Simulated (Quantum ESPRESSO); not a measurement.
# Irreducible k-points of a Γ-centred 8×8×8 mesh for zinc-blende InP

## Problem

A ground-state calculation for crystalline InP solves the electronic problem at each k-point of a mesh, and its cost is close to proportional to the number of points that symmetry leaves distinct. That number is therefore worth knowing before the run is planned.

The crystal has space group $F\bar43m$ and two atoms in the primitive cell. The mesh is Γ-centred, with equal divisions along the three primitive reciprocal vectors.

| quantity | symbol | value | unit | origin |
| --- | --- | --- | --- | --- |
| divisions along reciprocal vector 1 | $n_1$ | 8 | – | setting of the run |
| divisions along reciprocal vector 2 | $n_2$ | 8 | – | setting of the run |
| divisions along reciprocal vector 3 | $n_3$ | 8 | – | setting of the run |
| order of the point group | $∣P∣$ | 24 | – | from the space group |
| order of the group acting on k (point group with k → −k added) | $∣G∣$ | 48 | – | from the space group |
| mesh points with k ≡ −k | $F(I)$ | 8 | – | 2 for each even division and 1 for each odd one, multiplied |

1. How many points has the full mesh, and what does division by the order of the symmetry group give? Is this an estimate from above or from below?
2. How many mesh points does each symmetry operation leave in place, and how many inequivalent points follow?
3. What saving does symmetry bring, and what share is it of the ideal saving?
4. How many points remain distinct if a distortion removes every point operation but the identity, while time reversal survives?

## Solution

### The group that acts on k

A point operation $R$ of the crystal gives $E_n(R\mathbf k)=E_n(\mathbf k)$. In a non-magnetic crystal, time reversal adds $E_n(-\mathbf k)=E_n(\mathbf k)$. InP has no inversion centre, so $\mathbf k\to-\mathbf k$ is a new operation and doubles the group from 24 to 48 elements. The result, $G$, is the full symmetry group of the cube.

### Rough division

The mesh contains

$$N=n_1n_2n_3=8\times8\times8=512$$

points. A general point has $|G|$ distinct images, which suggests

$$\frac{N}{|G|}=\frac{512}{48}=10.7.$$

No point has more than $|G|$ images, so this is a lower bound. Points on axes, on mirror planes and at certain places on the zone faces have fewer, and they raise the count.

### Counting fixed points

For the exact count, consider all pairs $(R,\mathbf k)$ in which $R\mathbf k$ equals $\mathbf k$ up to a reciprocal-lattice vector. A point with $s$ distinct images is left in place by $|G|/s$ operations. Its set of $s$ equivalent points thus contributes $s\times|G|/s=|G|$ pairs, whatever $s$ is. Dividing the number of pairs by $|G|$ gives the number of sets, which is Burnside's lemma:

$$N_{irr}=\frac{1}{|G|}\sum_R F(R).$$

To find $F(R)$, write $\mathbf k=(m_1\mathbf b_1+m_2\mathbf b_2+m_3\mathbf b_3)/8$ with integers $m_i$ taken modulo 8. In units of $2\pi/a$, where $a$ is the cubic lattice constant,

$$\mathbf b_1=(-1,1,1),\quad \mathbf b_2=(1,-1,1),\quad \mathbf b_3=(1,1,-1).$$

One example of each type of operation suffices, because the others follow by turning the cube. All congruences are modulo 8.

- **Identity:** every point stays, so $F=512$.
- **Mirror $x\leftrightarrow y$:** it exchanges $\mathbf b_1$ and $\mathbf b_2$, so $m_1\equiv m_2$ and $F=8\times8=64$.
- **Mirror $x\to-x$:** it sends $(m_1,m_2,m_3)$ to $(m_1,\,m_1-m_3,\,m_1-m_2)$, so $m_1\equiv m_2+m_3$ and again $F=64$.
- **Twofold rotation about $x$:** this is the previous mirror followed by inversion. It requires $2m_1\equiv0$ and $m_3\equiv m_1+m_2$, so $F=2\times8=16$.
- **Twofold rotation about a face diagonal:** $m_1\equiv-m_2$ and $2m_3\equiv0$, so $F=8\times2=16$.
- **Fourfold rotation about $x$:** it sends $(m_1,m_2,m_3)$ to $(m_3-m_2,\,m_3,\,m_3-m_1)$, so $m_1\equiv0$, $m_2\equiv m_3$ and $F=8$.
- **Fourfold rotoinversion:** the same images with reversed signs require $m_3\equiv-m_2$, $m_1\equiv2m_2$ and $4m_2\equiv0$, so $F=4$.
- **Threefold rotation about the body diagonal:** it permutes the $\mathbf b_i$ cyclically, so $m_1\equiv m_2\equiv m_3$ and $F=8$.
- **Threefold rotoinversion:** $m_1\equiv-m_2\equiv m_3\equiv-m_1$, so $F=2$.
- **Inversion:** each $m_i$ is 0 or 4, so $F=2\times2\times2=8$.

The twofold rotation about $x$ shows why reciprocal-lattice vectors matter. The solutions with $m_1=0$ lie on the axis through Γ, while those with $m_1=4$ lie on a line in the zone face, which the rotation maps onto itself only modulo such a vector.

operations of G on this mesh, gathered by kind and by the number of mesh points that each leaves in place (from the rotation matrices in the basis of the cell: F counts the solutions of (Rᵀ − 1)k = integer vector on the mesh):

| kind of operation | number of operations | fixed points F of each | product |
| --- | --- | --- | --- |
| identity | 1 | 512 | 512 |
| mirror | 9 | 64 | 576 |
| twofold rotation | 9 | 16 | 144 |
| fourfold rotation | 6 | 8 | 48 |
| inversion | 1 | 8 | 8 |
| threefold rotation | 8 | 8 | 64 |
| fourfold rotoinversion | 6 | 4 | 24 |
| threefold rotoinversion | 8 | 2 | 16 |

Adding the last column gives

$$\sum_R F(R)=1392,$$

and hence

$$N_{irr}=\frac{1392}{48}=29.$$

### Why the rough division falls short

The nine mirrors alone contribute $576/48=12$ to the count, more than the 10.7 from the identity. The remaining operations supply about 6.3.

With $n$ divisions along each vector, the two mirror conditions above each leave $n^2$ points in place. The mirror term therefore stands to the identity term as $9n^2/n^3=9/n$. Only at about 90 divisions would the mirrors add as little as a tenth, so the rough division is unsuited to meshes of ordinary density.

### Saving, and the cost of lost symmetry

The saving against the full mesh is

$$\frac{N}{N_{irr}}=\frac{512}{29}=17.7,$$

and its share of the ideal factor $|G|$ is

$$\eta=\frac{17.7}{48}=0.37.$$

If only the identity and time reversal remain, the same lemma with a group of two elements gives

$$N_{TR}=\frac{N+F(I)}{2}=\frac{512+8}{2}=260.$$

### Comparison with the program's reduction

The reference is the number of points to which Quantum ESPRESSO reduced this mesh in a PBE calculation at the measured geometry. The starting structure came from the Crystallography Open Database.

| quantity | model | reference value | unit | model less reference |
| --- | --- | --- | --- | --- |
| irreducible k-points, against the number that the program reduced the mesh to | 29 | 29 (a) | – | 0 |
| rough estimate, against the same number | 10.7 | 29 (a) | – | −18.3 (−63 %) |

(a) Full calculation: Quantum ESPRESSO 7.5, DFT, PBE, plane waves, norm-conserving pseudopotentials.

The exact count agrees with the program's. Both rest on the same symmetry, so the agreement confirms the counting and shows that the program recognised the full symmetry of the structure. It does not test PBE, since the count does not depend on the functional. The rough division is low by 63 %, entirely because it treats every point as general.

The count holds for a mesh that $G$ maps onto itself. Unequal divisions or a shifted origin can break this condition, and the fixed points must then be counted anew. Nor does the count show whether the mesh is dense enough for a given property.

### Use in planning a calculation

For a time budget, an error of 10 or 20 % in the number of points is harmless, but the rough division would understate the cost by nearly a factor of three. A general displacement of one sublattice against the other raises the count to 260 and the cost about ninefold. If time reversal is broken as well, as by magnetic order with spin–orbit coupling, the cost can rise to that of all 512 points.

Two uses bear no error at all. When the points are shared among eight groups of processors, five groups receive four points and three receive three, so the run takes as long as four points need. And if a program reports more than 29 points for this mesh and undistorted InP, some symmetry has been lost, often through rounded coordinates or a slightly strained cell, and the input should be corrected before the run.

Measured cost of this study's runs, whether or not they are used above (Quantum ESPRESSO's pw.x, PBE, InP, 2 atoms, cutoff 80 Ry), all on 8 MPI ranks of Arm Neoverse V2, shared host:

| run | k-mesh | bands | wall time |
| --- | --- | --- | --- |
| SCF | 6×6×6 | – | 3.3 s |
| states at fixed density | 8×8×8 | 24 | 2.8 s |

Each time is that of one step. Some steps read the files of earlier runs, which need not all be listed here.
